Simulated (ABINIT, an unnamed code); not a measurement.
## CsCdF3 (Pm-3m): one start, several treatments of the self-energy

How much does the gap of CsCdF3 (Pm-3m) depend on the approximation to the self-energy?

Calculated with ABINIT 10.8.3; LDA and many-body steps on it, plane waves.

### Step 1. The starting structure

Symmetry: Pm-3m, No. 221, cubic system. Conventional cell: a = 4.487 Å, b = 4.487 Å, c = 4.487 Å, α = 90.00°, β = 90.00°, γ = 90.00°. Cs has 12 F at 3.17 Å nearest. Cd has 6 F at 2.24 Å nearest. Nearest to F lie 2 Cd at 2.24 Å and 4 Cs at 3.17 Å. Farther neighbours and most contacts between anions are not listed.

The cell and positions are those that the Materials Project relaxed with its own functionals (PBE, PBE+U or r2SCAN), kept fixed. Spin-orbit coupling is left out unless a step names it.

### Step 2. Empty states on the mesh, 2×2×2 mesh, 187 bands

This step: ABINIT 10.8.3; DFT, LDA, plane waves, norm-conserving pseudopotentials.

The sums over transitions need many empty states on a uniform mesh; this step solves for them.

The input, run.abi:

```
acell 3*1.0 Angstrom
rprim 
  4.486810680000 0.000000000000 0.000000000000
  0.000000000000 4.486810680000 0.000000000000
  0.000000000000 0.000000000000 4.486810680000
ntypat 3
znucl 55 48 9
natom 5
typat 1 2 3 3 3
xred 
  0.000000000000 0.000000000000 0.000000000000
  0.500000000000 0.500000000000 0.500000000000
  0.000000000000 0.500000000000 0.500000000000
  0.500000000000 0.000000000000 0.500000000000
  0.500000000000 0.500000000000 0.000000000000
pp_dirpath "pseudos"
pseudos "Cs.upf, Cd.upf, F.upf"
ecut 47
ngkpt 2 2 2
nshiftk 1
shiftk 0 0 0
kptopt 1
chksymbreak 0
iscf -2
irdden 1
istwfk *1
nband 187
nbdbuf 16
tolwfr 1e-09
nstep 60
prtvol 0
indata_prefix "in"
outdata_prefix "out"
tmpdata_prefix "tmp"
```

The run is started by

```sh
> OMP_NUM_THREADS=1 mpirun -n 4 abinit run.abi > log
```

Numbers of over 12 decimals in the logs are rounded to 6 here.

Log:

```text
.Version 10.8.3 of ABINIT. v10.8.2 released Aug 2026.

 Symmetries : space group Pm -3 m (#221); Bravais cP (primitive cubic)
[... echo of the input left out ...]
== DATASET  1 ==================================================================
-   mpi_nproc: 4, omp_nthreads: 1 (-1 if OMP is not activated)

--- !DatasetInfo
iteration_state: {dtset: 1, }
dimensions: {natom: 5, nkpt: 4, mband: 187, nsppol: 1, nspinor: 1, nspden: 1, mpw: 9448, }
cutoff_energies: {ecut:  47.0, pawecutdg:  -1.0, }
[...]
2.74859    2.76298    2.76298    2.76298    2.78041    2.78041    2.78041    2.80093
   2.80093    2.80093    2.80723    2.80723    2.80723    2.82199    2.82199    2.86789
   2.92148    2.92189    2.93488
 prteigrs : prtvol=0 or 1, do not print more k-points.

== END DATASET(S) ==============================================================
================================================================================

 -outvars: echo values of variables after computation  --------
            nband         187
             nkpt           4
          spgroup         221
 [... the other variables as echoed above ...]

 Calculation completed.
```

Elapsed: 91 s, on 4 MPI ranks of Arm Neoverse V2, shared host; peak memory 0.5 GiB.

This step gave:

- gap: 3.083 eV
- k of the valence top: 0.5, 0.5, 0.5
- k of the conduction bottom: 0, 0, 0
- least direct gap: 4.172 eV
- k points computed: 4
- lowest point of the top converged band, above the valence top: 73.0601 eV

On this mesh the gap is 3.083 eV.

The density comes from a self-consistent run that is not shown.

### Step 3. Screening, 2×2×2 mesh, 84 bands, screening to 114.3 eV

The RPA dielectric matrix is built and inverted for each q.

This step: RPA screening on LDA, plane waves, norm-conserving pseudopotentials.

run.abi: that of step 2 with these lines changed.

```diff
@@ -23,10 +23,11 @@
 chksymbreak 0
-iscf -2
-irdden 1
 istwfk *1
-nband 187
-nbdbuf 16
-tolwfr 1e-09
-nstep 60
-prtvol 0
+occopt 1
+irdwfk 1
+optdriver 3
+nband 84
+ecuteps 4.2
+inclvkb 2
+awtr 1
+symchi 1
 indata_prefix "in"
```

Log:

```text
.Version 10.8.3 of ABINIT. v10.8.2 released Aug 2026.

 Symmetries : space group Pm -3 m (#221); Bravais cP (primitive cubic)
[... echo of the input left out ...]
== DATASET  1 ==================================================================
-   mpi_nproc: 4, omp_nthreads: 1 (-1 if OMP is not activated)

--- !DatasetInfo
iteration_state: {dtset: 1, }
dimensions: {natom: 5, nkpt: 4, mband: 84, nsppol: 1, nspinor: 1, nspden: 1, mpw: 9448, }
cutoff_energies: {ecut:  47.0, pawecutdg:  -1.0, }
electrons: {nelect:   5.00000000E+01, charge:   0.00000000E+00, occopt:   1.00000000E+00, tsmear:   1.00000000E-02, }

 SCREENING: Calculation of the susceptibility and dielectric matrices

 Based on a program developped by R.W. Godby, V. Olevano, G. Onida, and L. Reining.
 Incorporated in ABINIT by V. Olevano, G.-M. Rignanese, and M. Torrent.
.Using double precision arithmetic ; gwpc =  8

[... cell and pseudopotentials left out ...]
--------------------------------------------------------------------------------

 ==== K-mesh for the wavefunctions ====
 Number of points in the irreducible wedge :     4
[... list of points left out ...]
 Together with 48 symmetry operations and time-reversal symmetry
 yields     8 points in the full Brillouin Zone.

 ==== Q-mesh for the screening function ====
 Number of points in the irreducible wedge :     4
[... list of points left out ...]
 Together with 48 symmetry operations and time-reversal symmetry
 yields     8 points in the full Brillouin Zone.

 setmesh: FFT mesh size selected  =    36x   36x   36
          total number of points  =        46656

 vcoul_init : cutoff-mode = AUXILIARY_FUNCTION
 q-points for optical limit:   1
     1)      0.000010    0.000020    0.000030

- screening: taking advantage of time-reversal symmetry
- Maximum band index for partially occupied states nbvw = 25
- Remaining bands to be divided among processors   nbcw = 59
- Number of bands treated by each node ~14

 Number of electrons calculated from density =   50.0000; Expected =   50.0000
 average of density, n =  0.082028
 r_s =    1.4277
 omega_plasma =   27.6271 [eV]

 calculating chi0 at frequencies [eV] :
  1    0.000000E+00    0.000000E+00
  2    0.000000E+00    2.762712E+01

--------------------------------------------------------------------------------
  q-point number  1        q = ( 0.000000, 0.000000, 0.000000) [r.l.u.]
--------------------------------------------------------------------------------
[... chi0 elements left out ...]
 For q-point:  0.000010 0.000020 0.000030
  dielectric constant =   2.7037
  dielectric constant without local fields =   2.9252

  Average fulfillment of the sum rule on Im[epsilon] for q-point    1 :     33.88  [%]
[... wings left out ...]
  q-point number  2        q = ( 0.500000, 0.000000, 0.000000) [r.l.u.]
--------------------------------------------------------------------------------
[... chi0 elements left out ...]
  Average fulfillment of the sum rule on Im[epsilon] for q-point    2 :     41.90  [%]

 [... 2 further q-points ...]
```

The job ended after 18 s (4 MPI ranks; peak memory 1.3 GiB).

This step gave:

```yaml
eps_infinity_with_local_fields_on_this_mesh_along_the_program_s_q_direction: 2.704
the_same_without_local_fields: 2.925
plasma_frequency: 27.63 eV
plane_waves_in_the_screening_matrix: 251
```

Local fields lower ε∞ by 8 %. On a Γ-centred mesh this coarse the value itself is usually too large, while a short band sum pulls it down.

### Step 4. G0W0, Godby-Needs plasmon pole

The self-energy is evaluated for the states that the input lists, and the levels follow from it, in one-shot runs by the linearised quasiparticle equation.

This step: G0W0 on LDA, plane waves, norm-conserving pseudopotentials.

run.abi: that of step 3 with these lines changed.

```diff
@@ -26,8 +26,17 @@
 irdwfk 1
-optdriver 3
+optdriver 4
 nband 84
+gwcalctyp 0
+ecutsigx 47
+symsigma 1
+nkptgw 2
+kptgw 
+  0.5000000000 0.5000000000 0.5000000000
+  0.0000000000 0.0000000000 0.0000000000
+bdgw 
+  24 28
+  23 28
 ecuteps 4.2
-inclvkb 2
-awtr 1
-symchi 1
+irdscr 1
+ppmodel 1
 indata_prefix "in"
```

Log:

```text
.Version 10.8.3 of ABINIT. v10.8.2 released Aug 2026.

 Symmetries : space group Pm -3 m (#221); Bravais cP (primitive cubic)
[... echo of the input left out ...]
== DATASET  1 ==================================================================
-   mpi_nproc: 4, omp_nthreads: 1 (-1 if OMP is not activated)

--- !DatasetInfo
iteration_state: {dtset: 1, }
dimensions: {natom: 5, nkpt: 4, mband: 84, nsppol: 1, nspinor: 1, nspden: 1, mpw: 9448, }
cutoff_energies: {ecut:  47.0, pawecutdg:  -1.0, }
electrons: {nelect:   5.00000000E+01, charge:   0.00000000E+00, occopt:   1.00000000E+00, tsmear:   1.00000000E-02, }

 SIGMA: Calculation of the GW corrections

 Based on a program developped by R.W. Godby, V. Olevano, G. Onida, and L. Reining.
 Incorporated in ABINIT by V. Olevano, G.-M. Rignanese, and M. Torrent.
.Using double precision arithmetic ; gwpc =  8

[... cell and pseudopotentials left out ...]
--------------------------------------------------------------------------------

 ==== K-mesh for the wavefunctions ====
 Number of points in the irreducible wedge :     4
[... list of points left out ...]
 Together with 48 symmetry operations and time-reversal symmetry
 yields     8 points in the full Brillouin Zone.

 ==== Q-mesh for screening function ====
 Number of points in the irreducible wedge :     4
[... list of points left out ...]
 Together with 48 symmetry operations and time-reversal symmetry
 yields     8 points in the full Brillouin Zone.

 vcoul_init : cutoff-mode = AUXILIARY_FUNCTION
 q-points for optical limit:   1
     1)      0.000010    0.000020    0.000030
 setmesh: FFT mesh size selected  =    54x   54x   54
          total number of points  =       157464

 Number of electrons calculated from density =   50.0000; Expected =   50.0000
 average of density, n =  0.082028
 r_s =    1.4277
 omega_plasma =   27.6271 [eV]

 === KS Band Gaps ===
  >>>> For spin  1
   Minimum direct gap =   4.1725 [eV], located at k-point      :   0.0000  0.0000  0.0000
   Fundamental gap    =   3.0826 [eV], Top of valence bands at :   0.5000  0.5000  0.5000
                                       Bottom of conduction at :   0.0000  0.0000  0.0000
 SIGMA fundamental parameters:
 PLASMON POLE MODEL  1
 number of plane-waves for SigmaX                 9435
 number of plane-waves for SigmaC and W            251
 number of plane-waves for wavefunctions          9435
 number of bands                                    84
 number of independent spin polarizations            1
 number of spinorial components                      1
 number of k-points in IBZ                           4
 number of q-points in IBZ                           4
 number of symmetry operations                      48
 number of k-points in BZ                            8
 number of q-points in BZ                            8
 number of frequencies for dSigma/dE                 9
 frequency step for dSigma/dE [eV]                0.25
 number of omega for Sigma on real axis              0
 max omega for Sigma on real axis  [eV]           0.00
 zcut for avoiding poles [eV]                     0.10

 EPSILON^-1 parameters (SCR file):
 dimension of the eps^-1 matrix on file            251
 dimension of the eps^-1 matrix used               251
 number of plane-waves for wavefunctions          9435
 number of bands                                    84
 number of q-points in IBZ                           4
 number of frequencies                               2
 number of real frequencies                          1
 number of imag frequencies                          1

 matrix elements of self-energy operator (all in [eV])

 Perturbative Calculation

--- !SelfEnergy_ee
iteration_state: {dtset: 1, }
kpoint     : [   0.500,    0.500,    0.500, ]
spin       : 1
KS_gap     :    7.032
QP_gap     :   10.042
Delta_QP_KS:    3.010
data: !SigmaeeData |
     Band     E0 <VxcDFT>   SigX SigC(E0)      Z dSigC/dE  Sig(E)    E-E0       E
       24   1.776 -25.210 -31.721   5.112   0.801  -0.248 -26.331  -1.121   0.655
       25   1.776 -25.210 -31.721   5.112   0.801  -0.248 -26.331  -1.121   0.655
       26   8.808 -10.170  -5.012  -2.990   0.872  -0.147  -8.281   1.889  10.697
       27   8.808 -10.170  -5.012  -2.990   0.872  -0.147  -8.281   1.889  10.697
       28   8.808 -10.170  -5.012  -2.990   0.872  -0.147  -8.281   1.889  10.697

--- !SelfEnergy_ee
iteration_state: {dtset: 1, }
kpoint     : [   0.000,    0.000,    0.000, ]
spin       : 1
KS_gap     :    4.172
QP_gap     :    7.630
Delta_QP_KS:    3.458
data: !SigmaeeData |
     Band     E0 <VxcDFT>   SigX SigC(E0)      Z dSigC/dE  Sig(E)    E-E0       E
       23   0.686 -21.440 -28.669   5.542   0.786  -0.272 -22.766  -1.326  -0.641
       24   0.686 -21.440 -28.669   5.542   0.786  -0.272 -22.766  -1.326  -0.641
       25   0.686 -21.440 -28.669   5.542   0.786  -0.272 -22.766  -1.326  -0.641
       26   4.858 -12.789  -7.394  -2.931   0.865  -0.156 -10.657   2.132   6.990
       27   9.186  -8.532  -3.718  -2.918   0.878  -0.138  -6.866   1.666  10.851
       28   9.186  -8.532  -3.718  -2.918   0.878  -0.138  -6.866   1.666  10.851

== END DATASET(S) ==============================================================
================================================================================

 -outvars: echo values of variables after computation  --------
           etotal      0.0000000000E+00
            nband          84
             nkpt           4
          spgroup         221
 [... the other variables as echoed above ...]

 Calculation completed.
```

The job ended after 6.6 s (4 MPI ranks; peak memory 1 GiB; 26 s of CPU time).

Numbers from this step:

```
G0W0 gap on the points computed              : 6.335 eV
starting gap on the mesh                     : 3.083 eV
k of the valence top                         : 0.5, 0.5, 0.5
k of the conduction bottom                   : 0, 0, 0
Z at the valence top                         : 0.801
Z at the conduction bottom                   : 0.865
least direct G0W0 gap on the computed points : 7.631 eV
```

The gap on the mesh goes from 3.08 eV to 6.33 eV, a correction of +3.25 eV.

### Step 5. G0W0, Hybertsen-Louie plasmon pole

run.abi: that of step 4 with these lines changed.

```diff
@@ -40,3 +40,3 @@
 irdscr 1
-ppmodel 1
+ppmodel 2
 indata_prefix "in"
```

Log:

```text
.Version 10.8.3 of ABINIT. v10.8.2 released Aug 2026.

 Symmetries : space group Pm -3 m (#221); Bravais cP (primitive cubic)
[... echo of the input left out ...]
== DATASET  1 ==================================================================
-   mpi_nproc: 4, omp_nthreads: 1 (-1 if OMP is not activated)

--- !DatasetInfo
iteration_state: {dtset: 1, }
dimensions: {natom: 5, nkpt: 4, mband: 84, nsppol: 1, nspinor: 1, nspden: 1, mpw: 9448, }
cutoff_energies: {ecut:  47.0, pawecutdg:  -1.0, }
electrons: {nelect:   5.00000000E+01, charge:   0.00000000E+00, occopt:   1.00000000E+00, tsmear:   1.00000000E-02, }

 SIGMA: Calculation of the GW corrections

 Based on a program developped by R.W. Godby, V. Olevano, G. Onida, and L. Reining.
 Incorporated in ABINIT by V. Olevano, G.-M. Rignanese, and M. Torrent.
.Using double precision arithmetic ; gwpc =  8

[... cell and pseudopotentials left out ...]
--------------------------------------------------------------------------------

 ==== K-mesh for the wavefunctions ====
 Number of points in the irreducible wedge :     4
[... list of points left out ...]
 Together with 48 symmetry operations and time-reversal symmetry
 yields     8 points in the full Brillouin Zone.

 ==== Q-mesh for screening function ====
 Number of points in the irreducible wedge :     4
[... list of points left out ...]
 Together with 48 symmetry operations and time-reversal symmetry
 yields     8 points in the full Brillouin Zone.

 vcoul_init : cutoff-mode = AUXILIARY_FUNCTION
 q-points for optical limit:   1
     1)      0.000010    0.000020    0.000030
 setmesh: FFT mesh size selected  =    54x   54x   54
          total number of points  =       157464

 Number of electrons calculated from density =   50.0000; Expected =   50.0000
[...]
number of omega for Sigma on real axis              0
 max omega for Sigma on real axis  [eV]           0.00
 zcut for avoiding poles [eV]                     0.10

 EPSILON^-1 parameters (SCR file):
 dimension of the eps^-1 matrix on file            251
 dimension of the eps^-1 matrix used               251
 number of plane-waves for wavefunctions          9435
 number of bands                                    84
 number of q-points in IBZ                           4
 number of frequencies                               2
 number of real frequencies                          1
 number of imag frequencies                          1

 matrix elements of self-energy operator (all in [eV])

 Perturbative Calculation

--- !SelfEnergy_ee
iteration_state: {dtset: 1, }
kpoint     : [   0.500,    0.500,    0.500, ]
spin       : 1
KS_gap     :    7.032
QP_gap     :   10.472
Delta_QP_KS:    3.440
data: !SigmaeeData |
     Band     E0 <VxcDFT>   SigX SigC(E0)      Z dSigC/dE  Sig(E)    E-E0       E
       24   1.776 -25.210 -31.721   4.648   0.884  -0.131 -26.857  -1.647   0.129
       25   1.776 -25.210 -31.721   4.648   0.884  -0.131 -26.857  -1.647   0.129
       26   8.808 -10.170  -5.012  -3.190   0.911  -0.098  -8.377   1.793  10.601
[...]
--- !SelfEnergy_ee
iteration_state: {dtset: 1, }
kpoint     : [   0.000,    0.000,    0.000, ]
spin       : 1
KS_gap     :    4.172
QP_gap     :    8.345
Delta_QP_KS:    4.172
data: !SigmaeeData |
     Band     E0 <VxcDFT>   SigX SigC(E0)      Z dSigC/dE  Sig(E)    E-E0       E
[...]
27   9.186  -8.532  -3.718  -3.141   0.914  -0.094  -7.002   1.530  10.716
       28   9.186  -8.532  -3.718  -3.141   0.914  -0.094  -7.002   1.530  10.716

== END DATASET(S) ==============================================================
================================================================================

 -outvars: echo values of variables after computation  --------
           etotal      0.0000000000E+00
            nband          84
             nkpt           4
          spgroup         221
 [... the other variables as echoed above ...]

 Calculation completed.
```

The job ended after 6.5 s (4 MPI ranks; peak memory 1 GiB).

Numbers from this step:

```yaml
g0w0_gap_on_the_points_computed: 6.717 eV
starting_gap_on_the_mesh: 3.083 eV
k_of_the_valence_top: 0.5, 0.5, 0.5
k_of_the_conduction_bottom: 0, 0, 0
z_at_the_valence_top: 0.884
z_at_the_conduction_bottom: 0.908
least_direct_g0w0_gap_on_the_computed_points: 8.345 eV
```

Against G0W0 in ABINIT (2×2×2 mesh, 84 bands, screening to 114.3 eV, Godby-Needs plasmon pole), the gap moves by +0.382 eV.

### Step 6. G0W0, Engel-Farid plasmon pole

run.abi: that of step 5 with these lines changed.

```diff
@@ -40,3 +40,3 @@
 irdscr 1
-ppmodel 2
+ppmodel 4
 indata_prefix "in"
```

Log:

```text
.Version 10.8.3 of ABINIT. v10.8.2 released Aug 2026.

 Symmetries : space group Pm -3 m (#221); Bravais cP (primitive cubic)
[... echo of the input left out ...]
== DATASET  1 ==================================================================
-   mpi_nproc: 4, omp_nthreads: 1 (-1 if OMP is not activated)

--- !DatasetInfo
iteration_state: {dtset: 1, }
dimensions: {natom: 5, nkpt: 4, mband: 84, nsppol: 1, nspinor: 1, nspden: 1, mpw: 9448, }
cutoff_energies: {ecut:  47.0, pawecutdg:  -1.0, }
[...]
Band     E0 <VxcDFT>   SigX SigC(E0)      Z dSigC/dE  Sig(E)    E-E0       E
[...]
27   9.186  -8.532  -3.718  -2.973   0.887  -0.127  -6.899   1.633  10.819
       28   9.186  -8.532  -3.718  -2.973   0.887  -0.127  -6.899   1.633  10.819

== END DATASET(S) ==============================================================
================================================================================

 -outvars: echo values of variables after computation  --------
           etotal      0.0000000000E+00
            nband          84
             nkpt           4
          spgroup         221
 [... the other variables as echoed above ...]

 Calculation completed.
```

It took 5.2 s on 4 MPI ranks; peak memory 0.86 GiB; 20 s of CPU time.

Numbers from this step:

```
G0W0 gap on the points computed              : 6.206 eV
starting gap on the mesh                     : 3.083 eV
k of the valence top                         : 0.5, 0.5, 0.5
k of the conduction bottom                   : 0, 0, 0
least direct G0W0 gap on the computed points : 7.594 eV
```

Against G0W0 in ABINIT (2×2×2 mesh, 84 bands, screening to 114.3 eV, Godby-Needs plasmon pole), the gap moves by −0.129 eV.

(Continued in part 2 of 2.)

[Paths, hosts, dates, memory and timing lines, banners, echoed tables and standing remarks are left out of the program output.]

[Logs are printed without paths, hosts, clocks, repeated set-up lines and the standing remarks that a program may print on its own settings, such as how far it seeks lower states.]

[Runs of the session that timed out or met a known fault of the program may be left out.]

[Hosts, paths, dates, database ids (printed as entryN), source tags and the programs' standing remarks are cut or masked in the printed files.]

[G0W0 gaps are taken among the corrected bands and points alone; a level outside them can change the order at an edge.]

[Where the unnamed code stands beside ABINIT at settings called matched, ABINIT's density can come from a denser mesh and the files from another edition; pairs whose starting gaps differed by over 0.03 eV were left out, so agreement reads better than it is.]
